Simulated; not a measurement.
## λ, α²F and ρ(T) of TaP (I4_1md)

How good a conductor is TaP (I4_1md) when only phonons scatter, and how much computing does the answer need?

Calculated with an electronic-structure code; DFT PBEsol, scalar-relativistic, plane waves, PAW; PAW set soft_1.

Most raw output is cut from this account.

## 1. Starting point

It takes space group I4_1md (No. 109, tetragonal). The conventional cell has a = 3.325 Å, b = 3.325 Å, c = 11.401 Å, α = 90.00°, β = 90.00°, γ = 90.00°. Nearest to Ta lie 6 P at 2.53 to 2.54 Å. Nearest to P lie 6 Ta at 2.53 to 2.54 Å. Farther neighbours are not listed.

## 2. Relaxing cell and atoms

The structure is brought to rest under this functional.

Input file input.yaml:

```yaml
crystal:
  lattice:
    - [-1.6624996, 1.6624996, 5.70069652]
    - [1.6624996, -1.6624996, 5.70069652]
    - [1.6624996, 1.6624996, -5.70069652]
  atoms:
    - { symbol: Ta, position: [0.74958442, 0.24958442, 0.5] }
    - { symbol: Ta, position: [0.99958442, 0.99958442, 0.0] }
    - { symbol: P, position: [0.16641757, 0.66641757, 0.5] }
    - { symbol: P, position: [0.41641757, 0.41641757, 0.0] }
kpoints:
  mp_grid: { grid: [12, 12, 12] }
hamiltonian:
  xc: pbesol
  pseudopotentials: { kind: paw, paw: { folder: soft_1 }, xc_functional: pbe }
scf:
  occupations: { method: gaussian, width: 0.1 }
output:
  forces: true
  stress: true
  eigenvalues: true
relax:
  adjacent_minimum: "off"
  f_tol: 0.005
  max_steps: 80
  cell: { stress_tol: 0.05 }
```

Started as:

```bash
dft run input.yaml --threads 4 --pin off --max-ram 12288MiB --backend cpu --events-out ev --progress --plain --runs-dir out
```

Wall time 29 s (4 threads of Arm Neoverse V1, shared host); peak memory 0.56 GiB.

The steps of the relaxation:

```tsv
step	energy less that of the first step (eV)	largest force component (eV/Å)	pressure (GPa)	volume (Å³)
1	0.0000	0.0119	-4.08	63.02
2	-0.0060	0.0241	3.19	60.87
3	-0.0165	0.0005	-0.07	61.81
4	-0.0165	0.0008	0.00	61.79
5*	-0.0163	0.0008	0.00	61.79
```

Relaxation steps marked * repeat the geometry before them on a plane-wave basis chosen anew for their cell, so energy and pressure can jump there.

Forces are held to the 8 operations that the run works with; a distortion that breaks them can't arise in this run.

```tsv
conventional cell, symmetrised	before	after	change
a (Å)	3.325	3.309	-0.5 %
b (Å)	3.325	3.309	-0.5 %
c (Å)	11.401	11.284	-1.0 %
volume (Å³/atom)	15.76	15.45	-2.0 %
```

Final coordinates:

```xyz
4
Lattice="-1.6547 1.6547 5.6421 1.6547 -1.6547 5.6421 1.6547 1.6547 -5.6421" Properties=species:S:1:pos:R:3 pbc="T T T"
Ta    0.0000    1.6547    2.8140
Ta    0.0000    0.0000   11.2771
P     1.6547    0.0000    1.8802
P     0.0000    0.0000    4.7012
```

This step gave:

```
pressure          : -0.002960 GPa
volume per atom   : 15.45 Å³/atom
metallic on mesh  : yes
gap on the k-mesh : 0 eV
```

The largest force is now 8.0e-4 eV/Å and the largest stress component 0.013 GPa.

## 3. Relaxing tightly for phonons

Residual forces and stress shift phonon frequencies, so the cell is relaxed again, with tight thresholds and the mesh and smearing of this input.

Input file input.yaml:

```yaml
crystal:
  lattice:
    - [-1.6547015102, 1.6547015102, 5.642053324]
    - [1.6547015102, -1.6547015102, 5.642053324]
    - [1.6547015102, 1.6547015102, -5.642053324]
  atoms:
    - { symbol: Ta, position: [0.7493812465, 0.2493812465, 0.5] }
    - { symbol: Ta, position: [0.9993812465, 0.9993812465, 0.0] }
    - { symbol: P, position: [0.1666207435, 0.6666207435, 0.5] }
    - { symbol: P, position: [0.4166207435, 0.4166207435, 0.0] }
kpoints:
  mp_grid: { grid: [12, 12, 12] }
hamiltonian:
  xc: pbesol
  pseudopotentials: { kind: paw, paw: { folder: soft_1 }, xc_functional: pbe }
scf:
  occupations: { method: methfessel_paxton, width: 0.2 }
output:
  forces: true
  stress: true
  eigenvalues: true
  write_density: true
  write_potential: true
  elf: true
  volumetric_format: npy
relax:
  adjacent_minimum: "off"
  f_tol: 0.001
  max_steps: 60
  cell: { stress_tol: 0.01 }
```

It took 29 s on 4 threads; peak memory 0.56 GiB; 1.9 min of CPU time.

Little changed from the start: no atom moved by 0.005 Å and no cell edge by 0.1 %.

Numbers from this step:

```
pressure : -1.52e-5 GPa
```

Electrostatic potential energy in the ac plane of the conventional cell at fractional y = 0.000, with atoms of Ta and P within 0.2 Å of it. With pseudopotentials it is smooth inside the atoms' cores, unlike the true potential.

Ten even steps from '_' (-46 eV) to '@' (19 eV), each cell a mean:
```
@@@@@@%%##++==--==**%%@@@@@@
@@@@@@##==::......::++%%@@@@
@@@@@@%%++::::::::--**%%@@@@
##%%%%%%%%##******##%%%%%%##
::--++**%%%%@@@@@@%%##**==--
____..==##%%@@@@@@%%**--..__
____::++##%%@@@@@@%%**==..__
==++**##%%@@@@@@@@@@%%##**++
%%%%@@@@@@@@@@@@@@@@@@@@@@%%
@@@@@@@@%%%%####%%%%@@@@@@@@
@@@@@@%%**==--::--++##%%@@@@
@@@@%%**--..______..==##%%@@
@@@@%%**==..______::++##%%@@
@@@@@@%%##**++==++**##%%@@@@
@@@@@@@@@@@@%%%%%%@@@@@@@@@@
@@@@@@@@@@@@@@@@@@@@@@@@@@@@
@@@@@@@@@@@@@@@@@@@@@@@@@@@@
%%@@@@@@@@@@@@@@@@@@@@@@@@@@
--==**%%@@@@@@@@@@@@%%##++==
....::++%%@@@@@@@@@@##==::..
::::--**%%@@@@@@@@@@%%++::::
****##%%@@@@@@@@@@@@@@%%##**
@@@@@@@@@@@@@@@@@@@@@@@@@@@@
@@@@@@@@@@@@%%%%@@@@@@@@@@@@
```
Columns run along a (3.3 Å; values clipped at the 3rd and 97th percentile), rows up along c (11.3 Å), edges of the conventional cell, whose origin can differ from the input's. Atoms in or near the plane, at fractional coordinates: Ta at (0.50, 0.50), Ta at (0.00, 0.75), P at (0.50, 0.92), P at (0.00, 0.17).

Valence density in the ac plane of the conventional cell at fractional y = 0.000, with atoms of Ta and P within 0.2 Å of it. It is the smooth field of the valence electrons, not physical close to the nuclei.

Values in e/Å³, 24 rows by 14 columns, each cell a mean:
```
0.2 0.2 0.3 0.4 0.6 0.6 0.6 0.6 0.6 0.6 0.5 0.4 0.3 0.2
0.2 0.3 0.4 0.6 0.7 0.6 0.3 0.2 0.3 0.6 0.7 0.5 0.3 0.2
0.2 0.3 0.4 0.6 0.7 0.6 0.4 0.4 0.5 0.7 0.7 0.5 0.3 0.3
0.5 0.5 0.5 0.5 0.6 0.6 0.7 0.7 0.7 0.6 0.5 0.5 0.5 0.5
3.1 2.6 1.6 0.8 0.5 0.4 0.4 0.4 0.4 0.4 0.5 1.0 2.0 2.8
3.9 4.5 3.8 1.9 0.7 0.3 0.3 0.2 0.3 0.4 0.9 2.4 4.3 4.4
4.3 4.4 3.3 1.5 0.6 0.3 0.2 0.2 0.2 0.3 0.7 2.0 3.8 4.4
1.9 1.6 0.9 0.5 0.3 0.2 0.2 0.2 0.2 0.2 0.3 0.6 1.2 1.7
0.3 0.3 0.3 0.2 0.2 0.2 0.2 0.2 0.2 0.2 0.2 0.2 0.3 0.3
0.2 0.2 0.2 0.2 0.3 0.4 0.5 0.5 0.5 0.4 0.3 0.2 0.2 0.2
0.2 0.2 0.2 0.4 1.0 2.0 2.8 3.1 2.6 1.6 0.7 0.4 0.2 0.2
0.2 0.2 0.3 0.9 2.4 4.3 4.4 4.0 4.5 3.8 1.9 0.6 0.3 0.2
0.2 0.2 0.3 0.7 2.0 3.8 4.4 4.3 4.4 3.3 1.5 0.6 0.3 0.2
0.2 0.2 0.2 0.3 0.6 1.2 1.7 1.9 1.6 0.9 0.5 0.3 0.2 0.2
0.1 0.1 0.1 0.2 0.2 0.3 0.3 0.3 0.3 0.2 0.2 0.2 0.1 0.1
0.1 0.1 0.1 0.1 0.1 0.2 0.2 0.2 0.2 0.2 0.1 0.1 0.1 0.1
0.1 0.1 0.1 0.1 0.2 0.2 0.2 0.2 0.2 0.2 0.1 0.1 0.1 0.1
0.3 0.3 0.3 0.3 0.2 0.2 0.2 0.2 0.2 0.2 0.2 0.3 0.3 0.3
0.6 0.6 0.6 0.6 0.4 0.3 0.3 0.2 0.3 0.3 0.5 0.6 0.7 0.6
0.2 0.3 0.6 0.7 0.5 0.3 0.2 0.2 0.2 0.4 0.6 0.7 0.6 0.3
0.4 0.5 0.6 0.6 0.4 0.2 0.2 0.1 0.2 0.3 0.4 0.6 0.6 0.4
0.7 0.6 0.5 0.4 0.2 0.1 0.1 0.1 0.1 0.2 0.3 0.4 0.6 0.6
0.4 0.4 0.3 0.2 0.2 0.1 0.1 0.1 0.1 0.1 0.2 0.2 0.3 0.4
0.2 0.2 0.2 0.3 0.3 0.3 0.3 0.3 0.3 0.3 0.3 0.2 0.2 0.2
```
Columns run along a (3.3 Å), rows up along c (11.3 Å), edges of the conventional cell, whose origin can differ from the input's. Atoms in or near the plane, at fractional coordinates: Ta at (0.50, 0.50), Ta at (0.00, 0.75), P at (0.50, 0.92), P at (0.00, 0.17).

ELF in the ac plane of the conventional cell at fractional y = 0.000, with atoms of Ta and P within 0.2 Å of it. It is the smooth field of the valence electrons, not physical close to the nuclei.

Values, 24 rows by 14 columns, each cell a mean:
```
0.28 0.35 0.51 0.66 0.72 0.65 0.51 0.46 0.54 0.69 0.72 0.62 0.45 0.32
0.27 0.37 0.59 0.74 0.69 0.36 0.10 0.04 0.14 0.49 0.73 0.71 0.52 0.34
0.23 0.33 0.54 0.71 0.72 0.49 0.27 0.20 0.31 0.59 0.74 0.68 0.46 0.29
0.24 0.26 0.33 0.48 0.66 0.75 0.75 0.75 0.75 0.73 0.61 0.43 0.30 0.25
0.62 0.60 0.50 0.36 0.33 0.49 0.62 0.67 0.60 0.43 0.31 0.39 0.55 0.61
0.26 0.50 0.71 0.58 0.28 0.21 0.33 0.38 0.30 0.20 0.36 0.64 0.68 0.43
0.45 0.60 0.69 0.50 0.22 0.16 0.24 0.28 0.22 0.16 0.29 0.58 0.69 0.55
0.56 0.51 0.38 0.23 0.17 0.21 0.25 0.27 0.24 0.19 0.18 0.27 0.43 0.53
0.32 0.32 0.31 0.31 0.29 0.26 0.24 0.24 0.25 0.27 0.30 0.31 0.31 0.32
0.53 0.50 0.43 0.34 0.27 0.25 0.25 0.25 0.25 0.25 0.29 0.37 0.46 0.51
0.47 0.40 0.27 0.25 0.41 0.58 0.62 0.63 0.62 0.54 0.36 0.24 0.31 0.42
0.37 0.28 0.20 0.36 0.65 0.68 0.46 0.30 0.52 0.71 0.59 0.29 0.20 0.31
0.34 0.27 0.18 0.30 0.58 0.69 0.57 0.48 0.60 0.69 0.50 0.24 0.20 0.30
0.27 0.25 0.19 0.17 0.27 0.44 0.54 0.56 0.52 0.38 0.22 0.16 0.21 0.26
0.15 0.16 0.17 0.19 0.22 0.27 0.31 0.33 0.31 0.25 0.21 0.18 0.17 0.16
0.07 0.08 0.13 0.20 0.31 0.43 0.50 0.53 0.49 0.39 0.28 0.18 0.11 0.08
0.14 0.16 0.20 0.25 0.33 0.41 0.46 0.47 0.45 0.38 0.30 0.23 0.18 0.15
0.51 0.53 0.55 0.55 0.50 0.43 0.39 0.37 0.40 0.46 0.52 0.55 0.55 0.52
0.45 0.57 0.76 0.80 0.74 0.57 0.41 0.35 0.44 0.63 0.77 0.80 0.71 0.54
0.05 0.15 0.52 0.77 0.75 0.57 0.37 0.29 0.42 0.65 0.78 0.72 0.39 0.10
0.18 0.26 0.50 0.66 0.61 0.41 0.23 0.16 0.26 0.48 0.64 0.64 0.42 0.23
0.74 0.73 0.69 0.58 0.40 0.20 0.10 0.07 0.12 0.26 0.46 0.62 0.71 0.73
0.68 0.63 0.52 0.37 0.25 0.18 0.15 0.14 0.15 0.19 0.28 0.41 0.56 0.64
0.40 0.38 0.38 0.41 0.46 0.49 0.50 0.51 0.50 0.48 0.45 0.40 0.38 0.39
```
Columns run along a (3.3 Å), rows up along c (11.3 Å), edges of the conventional cell, whose origin can differ from the input's. Atoms in or near the plane, at fractional coordinates: Ta at (0.50, 0.50), Ta at (0.00, 0.75), P at (0.50, 0.92), P at (0.00, 0.17).

The largest force is now 5.3e-4 eV/Å and the largest stress component 0.0017 GPa, small enough for phonons.

## 4. Phonons by linear response: q 2×2×2, k 6×6×6

Couplings are defined for a stable lattice alone, so phonons come first.

Input file input.yaml:

```yaml
crystal:
  lattice:
    - [-1.6548473647, 1.6548473647, 5.6405993371]
    - [1.6548473647, -1.6548473647, 5.6405993371]
    - [1.6548473647, 1.6548473647, -5.6405993371]
  atoms:
    - { symbol: Ta, position: [0.749374487, 0.249374487, 0.5] }
    - { symbol: Ta, position: [0.999374487, 0.999374487, 0.0] }
    - { symbol: P, position: [0.166627503, 0.666627503, 0.5] }
    - { symbol: P, position: [0.416627503, 0.416627503, 0.0] }
kpoints:
  mp_grid: { grid: [6, 6, 6] }
hamiltonian:
  xc: pbesol
  pseudopotentials: { kind: paw, paw: { folder: soft_1 }, xc_functional: pbe }
scf:
  occupations: { method: methfessel_paxton, width: 0.2 }
output:
  eigenvalues: true
phonons:
  method: dfpt
  qmesh: [2, 2, 2]
  temperatures: { t_max: 1000, t_step: 50 }
  qpath:
    path:
      - [[0.0, 0.0, 0.0], [0.0, 0.0, 0.5], [0.25, 0.25, 0.25], [0.0, 0.5, 0.0], [0.0, 0.0, 0.0], [0.5, 0.5, -0.5], [0.27151817, 0.72848183, -0.27151817]]
      - [[-0.27151817, 0.27151817, 0.27151817], [0.0, 0.0, 0.0]]
      - [[0.0, 0.0, 0.5], [-0.04303635, 0.04303635, 0.5]]
      - [[0.5, 0.5, -0.04303635], [0.5, 0.5, -0.5]]
    npoints: 10
```

Run time: 2.5 min. Hardware: 4 threads; peak memory 0.85 GiB; 9.9 min of CPU time.

This step gave:

| Property | Result |
| --- | --- |
| gap by band count | 0.1334 eV |
| metallic on mesh | no |
| gap on the k-mesh | 0.1334 eV |
| direct gap on mesh | 0.1334 eV |
| VBM k | 0.1667, -0.3333, 0.3333 |
| CBM k | 0.1667, -0.3333, 0.3333 |
| zero point energy | 0.1913 eV/cell |
| share of imaginary modes in the plain interpolation between solved wavevectors | 0 |
| highest frequency, solved or plainly interpolated | 434.7 cm⁻¹ |
| Debye temperature (second moment) | 526 K |

Solved on the 2×2×2 mesh alone; all other wavevectors are interpolated. The phonon branches at the labelled points (cm⁻¹):

```tsv
point	branch 1	branch 2	branch 3	branch 4	branch 9	branch 10	branch 11	branch 12
Γ	0	0	0	142	361	361	372	407
halfway	110	113	148	156	358	384	398	411
X	128	128	143	143	380	380	415	415
halfway	128	128	144	144	380	380	415	415
P	127	127	144	144	380	380	414	414
halfway	132	139	146	150	368	381	403	425
N	125	143	152	163	369	383	390	435
halfway	86	108	130	142	360	376	390	407
Γ	0	0	0	142	361	361	372	407
halfway	48	48	72	135	367	367	374	399
M	75	75	124	124	374	374	383	383
halfway	102	109	121	147	368	378	381	402
S	123	131	161	164	372	379	391	434
jump to S0	123	131	161	164	372	379	391	434
halfway	93	113	133	146	360	377	390	410
Γ	0	0	0	142	361	361	372	407
jump to X	128	128	143	143	380	380	415	415
halfway	128	128	144	144	380	380	415	415
R	128	128	144	144	379	379	415	415
jump to G	128	128	144	144	379	379	415	415
halfway	121	121	132	132	369	369	402	402
M	75	75	124	124	374	374	383	383
```

Lowest modes at the softest wavevector of the mesh. The modes at q = (0.500, 0.500, 0.500) (shares of kinetic energy by element, %):

```tsv
mode	frequency (cm⁻¹)	Ta %	P %
1	74.9	88	12
2	74.9	88	12
3	123.5	90	10
4	123.5	90	10
5	130.9	94	6
6	130.9	94	6
```

Displacements in mode 1 (74.9 cm⁻¹), the largest set to 1, in the home cell:
```
Ta1  0.88  0.06  0.00
Ta2  1.00 -0.05  0.00
P3   0.93  0.05  0.00
P4  -0.79  0.06  0.00
```

Displacements in mode 6 (130.9 cm⁻¹), the largest set to 1, in the home cell (x, y, z of the real part, then of the imaginary part):
```
Ta1  0.00  0.00  0.30  0.00  0.00 -0.07
Ta2  0.00  0.00  1.00  0.00  0.00  0.02
P3   0.00  0.00  0.59  0.00  0.00 -0.02
P4   0.00  0.00 -0.27  0.00  0.00 -0.04
```

Among the solved wavevectors the lowest mode, translations apart, is 74.9 cm⁻¹, so these are real on this k mesh.

(Part 1 of 2 ends here.)

[Logs are printed without paths, hosts, clocks, repeated set-up lines and the standing remarks that a program may print on its own settings, such as how far it seeks lower states.]

[Hosts, paths, dates, database ids (printed as entryN), source tags and the programs' standing remarks are cut or masked in the printed files.]
